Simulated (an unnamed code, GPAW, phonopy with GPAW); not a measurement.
**Li2O (Fm-3m): converging finite-displacement phonons**

Wanted: convergence of finite-displacement phonons of Li2O (Fm-3m).

Method: DFT PBE, scalar-relativistic, plane waves, PAW (first level), in the unnamed code.

The experiments to compare with:

For Li2O, antifluorite (reference compound, spectrum in the supplementary information), “Metastable Cation-Disordered Niobium Tungsten Oxides as Li-ion Battery Anode Materials” (2023, arxiv:2306.08735) gives, by Raman spectroscopy: Raman mode (T2g) about 520 cm⁻¹ [reference compound quoted in passing for comparison; spectrum shown only in the …].

## Step 1: Set-up

Symmetry: Fm-3m, No. 225, cubic system. Conventional cell: a = 4.610 Å, b = 4.610 Å, c = 4.610 Å, α = 90.00°, β = 90.00°, γ = 90.00°. Li has 4 O at 2.00 Å nearest. Nearest to O lie 8 Li at 2.00 Å. Farther neighbours and most contacts between anions are not listed.

Coordinates:

```cif
data_structure
_symmetry_space_group_name_H-M 'P 1'
_symmetry_Int_Tables_number 1
_cell_length_a 3.2598
_cell_length_b 3.2598
_cell_length_c 3.2598
_cell_angle_alpha 60.000
_cell_angle_beta 60.000
_cell_angle_gamma 60.000
_cell_volume 24.49
loop_
_atom_site_label
_atom_site_type_symbol
_atom_site_fract_x
_atom_site_fract_y
_atom_site_fract_z
_atom_site_occupancy
Li1 Li 0.75000 0.75000 0.75000 1
Li2 Li 0.25000 0.25000 0.25000 1
O3 O 0.00000 0.00000 0.00000 1
```

## Step 2: A probe with smearing

A cheap run with smearing and empty bands tells whether the crystal has a gap, which sets the smearing width and the k meshes later on.

The input, input.yaml:

```yaml
crystal:
  lattice:
    - [-2.305, 0.0, 2.305]
    - [0.0, 2.305, 2.305]
    - [-2.305, 2.305, 0.0]
  atoms:
    - { symbol: Li, position: [0.75, 0.75, 0.75] }
    - { symbol: Li, position: [0.25, 0.25, 0.25] }
    - { symbol: O, position: [0.0, 0.0, 0.0] }
kpoints:
  mp_grid: { grid: [6, 6, 6] }
hamiltonian:
  xc: pbe
scf:
  occupations: { method: gaussian, width: 0.1 }
output:
  forces: true
  stress: true
  eigenvalues: true
```

Run with:

```bash
> dft run input.yaml --threads 2 --pin off --max-ram 5120MiB --backend cpu --events-out ev --progress --plain --runs-dir out
```

Numbers of over 12 decimals in the logs are rounded to 6 here.

Output:

```text
Engine: dft, aarch64-unknown-linux-gnu
Pseudopotentials: kind: paw
Pseudopotential: Li, paw, valence charge 3, recommended cutoff 420 eV (normal), Li.paw
Pseudopotential: O, paw, valence charge 6, recommended cutoff 420 eV (normal), O.paw
Functional definition: PBE
  parameter kappa = 0.804
  parameter beta = 0.066725
  exchange = pbe_x(kappa = kappa, mu = beta*pi^2/3)
  correlation = pbe_c(beta = beta)
Crystal: 3 atoms, lattice volume = 24.493 Å³
Basis set: ecut = 420 eV, 531 PW (Γ), exchange–correlation on 48×48×48 points (8 copies of the dense FFT grid, shifted against one another)
Bands: 10, of which v1, the nominal top of the filled ones, is band 6 counted from 1 (5 counted from 0)
Symmetry: 48 space group operations
Space group: Fm-3m (ITA 225), of the structure as read, at distance tolerance 2.9e-5 Å
k-points: 16 of 216
Non-local potential: Li, projectors of the file, l = 0: 3, l = 1: 2, l = 2: 1
[...]
Σ components = -979.862195   (vs F -979.862195, Δ=0.00e0)
--- Forces (eV/Å), atoms counted from 1 ---
  atom   1  Li     0.00000000    -0.00000000    -0.00000000
  atom   2  Li     0.00000000    -0.00000000    -0.00000000
  atom   3  O      0.00000000     0.00000000     0.00000000
  max |Σ_I F_I| component: 4.63e-17 eV/Å
--- Stress (GPa, compression-positive) ---
        0.850163      -0.000000      -0.000000
       -0.000000       0.850163      -0.000000
        0.000000       0.000000       0.850163
  P = ⅓ Tr σ = 0.8502 GPa (8.502 kbar)
--- Band table (eV; the first three rows and the last of 16) ---
  k-point 0: bands = ["-39.9705", "-39.6342", "-12.4789", "2.9730", "2.9730", "2.9730", "8.2852", "14.9530", "14.9530", "14.9530"]
  k-point 1: bands = ["-39.9445", "-39.6536", "-12.4274", "2.1319", "2.8516", "2.8516", "8.9894", "14.9516", "15.2899", "15.2899"]
  k-point 2: bands = ["-39.8762", "-39.7086", "-12.3159", "0.7760", "2.6278", "2.6278", "10.5562", "14.2711", "15.3397", "15.3397"]
  k-point 15: bands = ["-39.8113", "-39.7565", "-12.2006", "1.2423", "1.4245", "1.5315", "9.4404", "14.3670", "16.8598", "17.4576"]
[key lines of the parts left out:]
SCF converged after 6 iterations
Free energy (F): -979.862195 eV
Fermi energy:    5.475165 eV
```

Run time: 0.5 s. Hardware: 2 threads of Arm Neoverse N1, shared host; peak memory 0.24 GiB.

Numbers from this step:

* pressure: 0.8502 GPa
* gap on the k-mesh: 5.004 eV
* volume per atom: 8.164 Å³

A gap of 5.0 eV opens on this mesh, so the crystal is taken as an insulator; the start stands at 0.85 GPa.

## Step 3: Relaxation

Harmonic phonons need atoms free of forces, and the cell at zero pressure is wanted, so the reference level first brings cell and atoms to rest.

input.yaml, the sections that differ from step 2:

```yaml
kpoints:
  mp_grid: { grid: [8, 8, 8] }
scf:
  occupations: { method: gaussian, width: 0.02 }
output:
  forces: true
  stress: true
  eigenvalues: true
  write_density: true
  write_potential: true
  elf: true
  volumetric_format: npy
relax:
  adjacent_minimum: "off"
  f_tol: 0.005
  max_steps: 80
  cell: { stress_tol: 0.05 }
# crystal, hamiltonian: as in step 2
```

Output:

```text
[...]
Crystal: 3 atoms, lattice volume = 24.493 Å³
Basis set: ecut = 420 eV, 531 PW (Γ), exchange–correlation on 48×48×48 points (8 copies of the dense FFT grid, shifted against one another)
Bands: 10, of which v1, the nominal top of the filled ones, is band 6 counted from 1 (5 counted from 0)
Symmetry: 48 space group operations
[...]
k-points: 29 of 512
[...]
SCF iter   1: F=—  HF=-979.862134 eV  |F-HF|=—  |Δ(HF+E_count)|=         —  Δρ=5.05e-4  dr2=1.08e-5  ethr=1.77e-3  ⟨swp⟩=5.8  Hψ=1665  notcnv=0
[...]
SCF iter   6: F=-979.862097 eV  HF=-979.862097 eV  |F-HF|=2.00e-9  |Δ(HF+E_count)|=   4.30e-9  Δρ=3.61e-6  dr2=2.56e-9  ethr=1.94e-10  ⟨swp⟩=4.3  Hψ=1178  notcnv=0
SCF 1 converged in 6 iterations: F = -979.862097 eV  dr2 = 2.56e-9
[...]
relax step   1: F+E_penalty+E_count = -979.86209716 eV  Δ(F+E_penalty+E_count) = +0.000e0 eV  max|allowed force component| = 1.850e-17 eV/Å  Δτ_max = 0.0000 Å  P = +0.849 GPa  Ω = 24.493 Å³  (6 SCF iters, dr2 threshold 1.00e-7 eV, accepted)
[...]
relax step   2: F+E_penalty+E_count = -979.86220777 eV  Δ(F+E_penalty+E_count) = -1.106e-4 eV  max|allowed force component| = 4.934e-17 eV/Å  Δτ_max = 0.0000 Å  P = +0.561 GPa  Ω = 24.574 Å³  energy of the carried Pulay correction = -2.448e-4 eV  (6 SCF iters, dr2 threshold 3.00e-7 eV, accepted)
[...]
relax step   4: F+E_penalty+E_count = -979.86279389 eV  Δ(F+E_penalty+E_count) = -7.861e-4 eV  max|allowed force component| = 9.252e-17 eV/Å  Δτ_max = 0.0000 Å  P = +0.057 GPa  Ω = 24.733 Å³  stress off target by 5.70e-2 GPa  SCF on the basis re-selected at this cell (its energy is not comparable with the rows above)  (6 SCF iters)
[...]
relax step   6: F+E_penalty+E_count = -979.86274769 eV  Δ(F+E_penalty+E_count) = +4.547e-12 eV  max|allowed force component| = 8.943e-17 eV/Å  Δτ_max = 0.0000 Å  P = +0.004 GPa  Ω = 24.750 Å³  stress off target by 3.76e-3 GPa  SCF on the basis re-selected at this cell (its energy is not comparable with the rows above)  (7 SCF iters)
basis re-selected at this cell: Δ(F+E_penalty+E_count) = +4.547e-12 eV, ΔP = +0.001 GPa vs the last step (what re-selecting the basis moved, of the pressure what is left beyond the Pulay correction that the steps carried, after the strain that the cell walked since its last selection, with what the two solves' SCF thresholds leave and, on support functions, any second-order correction that the steps lacked; it is no  [...]
SCF converged after 7 iterations
Free energy (F): -979.862748 eV
[...]
Internal energy: -979.862748 eV  (E = F + TS)
E sigma→0 (E₀):  -979.862748 eV
Fermi energy:    5.393234 eV
[...]
--- Stress (GPa, compression-positive) ---
        0.003755      -0.000000       0.000000
       -0.000000       0.003755      -0.000000
        0.000000      -0.000000       0.003755
  P = ⅓ Tr σ = 0.0038 GPa (0.038 kbar)
--- Band table (eV; the first three rows and the last of 29) ---
[...]
--- Relaxed structure (4 steps of the walk, 4 accepted, 2 SCFs on fresh bases) ---
  F+E_penalty+E_count = -979.86274769 eV   max|allowed force component| = 8.943e-17 eV/Å   (the final SCF, on the basis selected at the relaxed cell)
  cell:  # Å, volume = 24.7498 Å³
    - [-2.313025, 0, 2.313025]
    - [0, 2.313025, 2.313025]
    - [-2.313025, 2.313025, 0]
  atoms:
    - { symbol: Li, position: [0.750000, 0.750000, 0.750000] }
    - { symbol: Li, position: [0.25, 0.25, 0.25] }
    - { symbol: O, position: [0, 0, 0] }
```

Elapsed: 3.9 s, on 2 threads; peak memory 0.27 GiB; 7 s of CPU time.

The steps of the relaxation:

| step | energy less that of the first step (eV) | largest force component (eV/Å) | pressure (GPa) | volume (Å³) |
| --- | --- | --- | --- | --- |
| 1 | 0.0000 | 0.0000 | 0.85 | 24.49 |
| 2 | -0.0001 | 0.0000 | 0.56 | 24.57 |
| 3 | 0.0001 | 0.0000 | 0.01 | 24.73 |
| 4* | -0.0007 | 0.0000 | 0.06 | 24.73 |
| 5 | -0.0007 | 0.0000 | 0.00 | 24.75 |
| 6* | -0.0007 | 0.0000 | 0.00 | 24.75 |

Relaxation steps marked * repeat the geometry before them on a plane-wave basis chosen anew for their cell, so energy and pressure can jump there.

Forces are held to the 48 operations that the run works with; a distortion that breaks them can't arise in this run.

| conventional cell, symmetrised | before | after | change |
| --- | --- | --- | --- |
| a (Å) | 4.610 | 4.626 | +0.3 % |
| b (Å) | 4.610 | 4.626 | +0.3 % |
| c (Å) | 4.610 | 4.626 | +0.3 % |
| volume (Å³/atom) | 8.16 | 8.25 | +1.0 % |

The relaxed structure:

```cif
data_structure
_symmetry_space_group_name_H-M 'P 1'
_symmetry_Int_Tables_number 1
_cell_length_a 3.2711
_cell_length_b 3.2711
_cell_length_c 3.2711
_cell_angle_alpha 60.000
_cell_angle_beta 60.000
_cell_angle_gamma 60.000
_cell_volume 24.75
loop_
_atom_site_label
_atom_site_type_symbol
_atom_site_fract_x
_atom_site_fract_y
_atom_site_fract_z
_atom_site_occupancy
Li1 Li 0.75000 0.75000 0.75000 1
Li2 Li 0.25000 0.25000 0.25000 1
O3 O 0.00000 0.00000 0.00000 1
```

Numbers from this step:

```
pressure          : 0.003755 GPa
gap on the k-mesh : 4.984 eV
volume per atom   : 8.250 Å³
```

## Step 4: Tight relaxation

Linear response wants forces and stress near zero, so the relaxation is tightened. Mesh or smearing change with it, which can move the cell a little.

The input, input.yaml:

```yaml
crystal:
  lattice:
    - [-2.3130253921, 0.0, 2.3130253921]
    - [0.0, 2.3130253921, 2.3130253921]
    - [-2.3130253921, 2.3130253921, 0.0]
  atoms:
    - { symbol: Li, position: [0.75, 0.75, 0.75] }
    - { symbol: Li, position: [0.25, 0.25, 0.25] }
    - { symbol: O, position: [0.0, 0.0, 0.0] }
kpoints:
  mp_grid: { grid: [8, 8, 8] }
hamiltonian:
  xc: pbe
scf:
  occupations: { method: fixed }
output:
  forces: true
  stress: true
  eigenvalues: true
relax:
  adjacent_minimum: "off"
  f_tol: 0.001
  max_steps: 60
  cell: { stress_tol: 0.01 }
```

Output:

```text
[...]
Crystal: 3 atoms, lattice volume = 24.750 Å³
Basis set: ecut = 420 eV, 531 PW (Γ), exchange–correlation on 48×48×48 points (8 copies of the dense FFT grid, shifted against one another)
Bands: 10, of which v1, the nominal top of the filled ones, is band 6 counted from 1 (5 counted from 0)
Symmetry: 48 space group operations
[...]
k-points: 29 of 512
[...]
SCF iter   1: F=—  HF=-979.862829 eV  |F-HF|=—  |Δ(HF+E_count)|=         —  Δρ=4.83e-4  dr2=8.73e-6  ethr=1.77e-3  ⟨swp⟩=4.0  Hψ=1512  notcnv=0  defer=35
[...]
SCF iter   6: F=-979.862748 eV  HF=-979.862748 eV  |F-HF|=4.20e-8  |Δ(HF+E_count)|=   2.45e-8  Δρ=1.68e-5  dr2=5.52e-8  ethr=8.33e-10  ⟨swp⟩=5.2  Hψ=1409  notcnv=0
SCF 1 converged in 6 iterations: F = -979.862748 eV  dr2 = 5.52e-8
[...]
relax step   1: F+E_penalty+E_count = -979.86274766 eV  Δ(F+E_penalty+E_count) = +0.000e0 eV  max|allowed force component| = 1.234e-17 eV/Å  Δτ_max = 0.0000 Å  P = +0.003 GPa  Ω = 24.750 Å³  (6 SCF iters, dr2 threshold 1.00e-7 eV, accepted)
[...]
SCF 2 converged in 6 iterations: F = -979.862748 eV  dr2 = 3.37e-13
relax step   2: F+E_penalty+E_count = -979.86274769 eV  Δ(F+E_penalty+E_count) = -3.079e-8 eV  max|allowed force component| = 2.776e-17 eV/Å  Δτ_max = 0.0000 Å  P = +0.004 GPa  Ω = 24.750 Å³  stress off target by 3.77e-3 GPa  SCF on the basis re-selected at this cell (its energy is not comparable with the rows above)  (6 SCF iters)
[...]
SCF converged after 6 iterations
Free energy (F): -979.862748 eV
[...]
Internal energy: -979.862748 eV  (E = F + TS)
E sigma→0 (E₀):  -979.862748 eV
Fermi energy:    2.901393 eV
[...]
--- Stress (GPa, compression-positive) ---
        0.003774       0.000000       0.000000
        0.000000       0.003774      -0.000000
        0.000000      -0.000000       0.003774
  P = ⅓ Tr σ = 0.0038 GPa (0.038 kbar)
--- Band table (eV; the first three rows and the last of 29) ---
[...]
--- Relaxed structure (1 steps of the walk, 1 accepted, 1 SCFs on fresh bases) ---
[...]
cell:  # Å, volume = 24.7498 Å³
    - [-2.3130253921, 0.0, 2.3130253921]
    - [0.0, 2.3130253921, 2.3130253921]
    - [-2.3130253921, 2.3130253921, 0.0]
  atoms:
    - { symbol: Li, position: [0.75, 0.75, 0.75] }
    - { symbol: Li, position: [0.250000, 0.250000, 0.250000] }
    - { symbol: O, position: [0.0, 0.0, 0.0] }
```

Elapsed: 1.3 s, on 2 threads; peak memory 0.26 GiB; 2.4 s of CPU time.

Little changed from the start: no atom moved by 0.005 Å and no cell edge by 0.1 %.

Numbers from this step:

```yaml
pressure: 0.003774 GPa
```

The pressure is down to 0.004 GPa, small enough for phonons.

## Step 5: Reference phonons by linear response

Linear response needs no supercell and no finite shift, so it serves as the reference. The response to a field is asked too, for the Born charges and infrared strengths.

input.yaml, the sections that differ from step 4:

```yaml
output:
  eigenvalues: true
phonons:
  method: dfpt
  dielectric: true
  rigid_motions: translations
# crystal, kpoints, hamiltonian, scf: as in step 4
# relax: removed
```

Output:

```text
[...]
Crystal: 3 atoms, lattice volume = 24.750 Å³
Basis set: ecut = 420 eV, 531 PW (Γ), exchange–correlation on 48×48×48 points (8 copies of the dense FFT grid, shifted against one another)
Bands: 10, of which v1, the nominal top of the filled ones, is band 6 counted from 1 (5 counted from 0)
Symmetry: 48 space group operations
k-points: 95 of 512 (irreducible under 4 space group operations, time reversal used)
[...]
SCF iter   1: F=—  HF=-979.862853 eV  |F-HF|=—  |Δ(HF+E_count)|=         —  Δρ=4.87e-4  dr2=9.28e-6  ethr=1.77e-3  ⟨swp⟩=4.0  Hψ=4934  notcnv=0  defer=132
[...]
SCF iter   9: F=-979.862748 eV  HF=-979.862748 eV  |F-HF|=2.51e-11  |Δ(HF+E_count)|=  1.40e-10  Δρ=3.96e-7  dr2=3.26e-11  ethr=1.00e-12  ⟨swp⟩=4.0  Hψ=3599  notcnv=0
SCF 1 converged in 9 iterations: F = -979.862748 eV  dr2 = 3.26e-11
[...]
DFPT response loops at Γ: preconditioner auto → none (the input reference at scf.mixing.eps_inf says where Resta's filter doesn't serve); β = 0.50; Broyden in place of MSR1
SCF converged after 9 iterations
Free energy (F): -979.862748 eV
[...]
Internal energy: -979.862748 eV  (E = F + TS)
E sigma→0 (E₀):  -979.862748 eV
Fermi energy:    2.901398 eV
[...]
--- Band table (eV; the first three rows and the last of 95) ---
[...]
--- Phonons (Γ-DFPT): 2 representative perturbations + reference, on 95 of 512 k-points (Σ response iterations 7) ---
  k mesh reduced under 4 symmetry operations, with k and −k counted as one. Each operation leaves every solved perturbation unchanged. A smaller set is not considered because the run solves the response to a homogeneous field
  ASR residual: 3.433e-4 → 0.000e0 eV/Å²; symmetrization residual: 9.183e-7 eV/Å²
  ASR residual per site (eV/Å²): 7.21e-5 7.21e-5 3.43e-4
  Γ frequencies (cm⁻¹): 0.00 0.00 0.00 422.20 422.20 422.20 519.42 519.42 519.42
  ε∞ (high-frequency dielectric tensor):
        2.915981    -0.000000     0.000000
        0.000000     2.915981     0.000000
        0.000000    -0.000000     2.915981
  ε⁰ (static dielectric tensor: ions relaxed, cell fixed):
        7.835160     0.000000    -0.000000
        0.000000     7.835160    -0.000000
       -0.000000    -0.000000     7.835160
  ε⁰ − ε∞ (ionic part):
        4.919178     0.000000    -0.000000
        0.000000     4.919178    -0.000000
       -0.000000    -0.000000     4.919178
  softest optical mode at Γ: 422.20 cm⁻¹; the repairs (sum rule, projections) moved no ω² at Γ by more than (2.48 cm⁻¹)²
  Born effective charges Z* (e; rows j = field, columns β = displacement):
    site 0:
         0.90525    0.00000    0.00000
        -0.00000    0.90525    0.00000
         0.00000    0.00000    0.90525
    site 1:
         0.90525    0.00000    0.00000
        -0.00000    0.90525    0.00000
        -0.00000   -0.00000    0.90525
    site 2:
        -1.81050   -0.00000   -0.00000
         0.00000   -1.81050   -0.00000
        -0.00000    0.00000   -1.81050
  Z* charge neutrality: 5.387e-6 e pre-enforcement
  k-mesh period / interband length: 26.2 Å / 1.11 Å = 23.53 at k = (0.0000, 0.0000, 0.0000), direct gap 5.235 eV — 14 or more, which is no proof of convergence
  optical modes at Γ without the LO–TO term, one row a degenerate level:
      ω (cm⁻¹)  modes    IR ((D/Å)²/amu)
        422.20      3            30.5256
        519.42      3             0.0000
  optical modes at Γ + LO–TO along q̂ = [1.0000, 0.0000, 0.0000]:
      ω (cm⁻¹)  modes    IR ((D/Å)²/amu)
        422.20      2            20.3504
        519.42      3             0.0000
        692.07      1            10.1752
  optical modes at Γ + LO–TO along q̂ = [0.0000, 1.0000, 0.0000]:
      ω (cm⁻¹)  modes    IR ((D/Å)²/amu)
        422.20      2            20.3504
        519.42      3             0.0000
        692.07      1            10.1752
  optical modes at Γ + LO–TO along q̂ = [0.0000, 0.0000, 1.0000]:
      ω (cm⁻¹)  modes    IR ((D/Å)²/amu)
        422.20      2            20.3504
        519.42      3             0.0000
        692.07      1            10.1752
```

Run time: 8.7 s. Hardware: 2 threads; peak memory 0.36 GiB.

Worked out from the results:

| Property | Result |
| --- | --- |
| sum-rule residual before enforcement | 3.43e-4 eV/Å² |
| miss of the charge sum rule | 5.39e-6 e |
| highest optical zone-centre mode (no LO-TO term) | 519.4 cm⁻¹ |
| lowest optical zone-centre mode | 422.2 cm⁻¹ |
| mean high-frequency dielectric constant | 2.916 |
| largest Born charge in size (third of the trace) | 1.810 e |
| mean static dielectric constant | 7.835 |
| highest mode moved by the LO-TO term | 692.1 cm⁻¹ |

No LO-TO term; unit eigenvectors of the mass-weighted matrix. Modes at Γ, with each element's share of the kinetic energy:

| mode | frequency (cm⁻¹) | symmetry | Li % | O % |
| --- | --- | --- | --- | --- |
| 1 | 0.0 | T1u | 46 | 54 |
| 2 | 0.0 | T1u | 46 | 54 |
| 3 | 0.0 | T1u | 46 | 54 |
| 4 | 422.2 | T1u | 54 | 46 |
| 5 | 422.2 | T1u | 54 | 46 |
| 6 | 422.2 | T1u | 54 | 46 |
| 7 | 519.4 | T2g | 100 | 0 |
| 8 | 519.4 | T2g | 100 | 0 |
| 9 | 519.4 | T2g | 100 | 0 |

Displacements in mode 4 (422.2 cm⁻¹), the largest set to 1:
```
Li1 -1.00  0.00  0.00
Li2 -1.00  0.00  0.00
O3   0.87  0.00  0.00
```

Displacements in mode 9 (519.4 cm⁻¹), the largest set to 1:
```
Li1  0.00 -0.43 -1.00
Li2  0.00  0.43  1.00
O3   0.00  0.00  0.00
```

Transverse modes. Infrared lines, with heights relative to the strongest:

| position (cm⁻¹) | label | IR intensity ((D/Å)²/amu), degenerate modes summed, relative |
| --- | --- | --- |
| 422 | T1u | 100 |
| 519 | T2g | 0.0 |

The lowest optical mode at Γ lies at 422 cm⁻¹.

[end of part 1 of 2]

[Host names and launcher messages were left out of these logs when they were recorded.]

[Logs are printed without paths, hosts, clocks, repeated set-up lines and the standing remarks that a program may print on its own settings, such as how far it seeks lower states.]

[Hosts, paths, dates, database ids (printed as entryN), source tags and the programs' standing remarks are cut or masked in the printed files.]
